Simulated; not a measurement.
## BAs (F-43m): optical mode 1 T2, doublet against strain, fitted and tested on a withheld row

System: BAs (F-43m), 1 B and 1 As in the cell. From the study “BAs (F-43m) under biaxial strain in the (001) plane”.

Method: DFT PBE, scalar-relativistic, plane waves, PAW; PAW set soft_1. Settings shared by all rows: cutoff 420 eV. These are harmonic frequencies at zero temperature: anharmonic shifts, linewidths and thermal expansion are left out. Only the zone centre was solved, so an instability at another wavevector cannot show here.

Without the LO-TO term; optical modes are counted from below at rest and tracked from member to member by their patterns, and modes that stay within 0.3 cm⁻¹ of each other stand once; labels, where given, are those at rest; the edges not held and the atoms are relaxed in each cell.

Results; the value marked ? is withheld:

| strain (%) | optical mode 1 T2, doublet (cm⁻¹) |
| --- | --- |
| -4 | 717.42 |
| -3 | 707.94 |
| -2 | 698.06 |
| -1 | 687.81 |
| 0 | 677.20 |
| 1 | 666.27 |
| 2 | 655.03 |
| 3 | ? |
| 4 | 631.68 |

Q: What optical mode 1 T2, doublet should the row at strain = 3 % hold? Fit a suitable law to the other rows.

**Law.** A mode that keeps its pattern shifts smoothly with strain, linearly at first; a cubic holds the slope and its change. In symbols, ω = c0 + c1 x + c2 x² + c3 x³, x in %, with optical mode 1 T2, doublet in cm⁻¹.

**Fit.** Least squares on 8 rows gives c0 = 677.206, c1 = -10.7722, c2 = -0.16589 and c3 = 0.0034104.

| strain (%) | computed | fit | computed − fit |
| --- | --- | --- | --- |
| -4 | 717.42 | 717.422 | -0.002 |
| -3 | 707.94 | 707.938 | 0.002 |
| -2 | 698.06 | 698.060 | 0.000 |
| -1 | 687.81 | 687.809 | 0.001 |
| 0 | 677.20 | 677.206 | -0.006 |
| 1 | 666.27 | 666.271 | -0.001 |
| 2 | 655.03 | 655.025 | 0.005 |
| 4 | 631.68 | 631.681 | -0.001 |

At zero strain the mode shifts by -10.8 cm⁻¹, or -1.59 %, for each percent of strain.

**Prediction.** At strain = 3 % the law predicts 643.488 cm⁻¹. The computed value is 643.50 cm⁻¹, 0.012 above the prediction (under 0.1 % of it). The row lies between fitted rows, so this is an interpolation. The miss is 3.8 times the rms residual of the fit, 0.003.

Wall times in the study that this comes from, which may hold more runs than are used here (PBE, BAs, 2 atoms, cutoff 420 eV), all on 4 threads of Arm Neoverse V2, shared host:

| run | k-mesh | runs | wall time |
| --- | --- | --- | --- |
| cell relaxation | 10×10×10 | 1 | 2 s |
| cell relaxation | 12×12×12 | 9 | 2.5 to 6.5 s each |
| DFPT phonons | 12×12×12 | 9 | 19 to 70 s each |

[Hosts, paths, dates, database ids (printed as entryN), source tags and the programs' standing remarks are cut or masked in the printed files.]
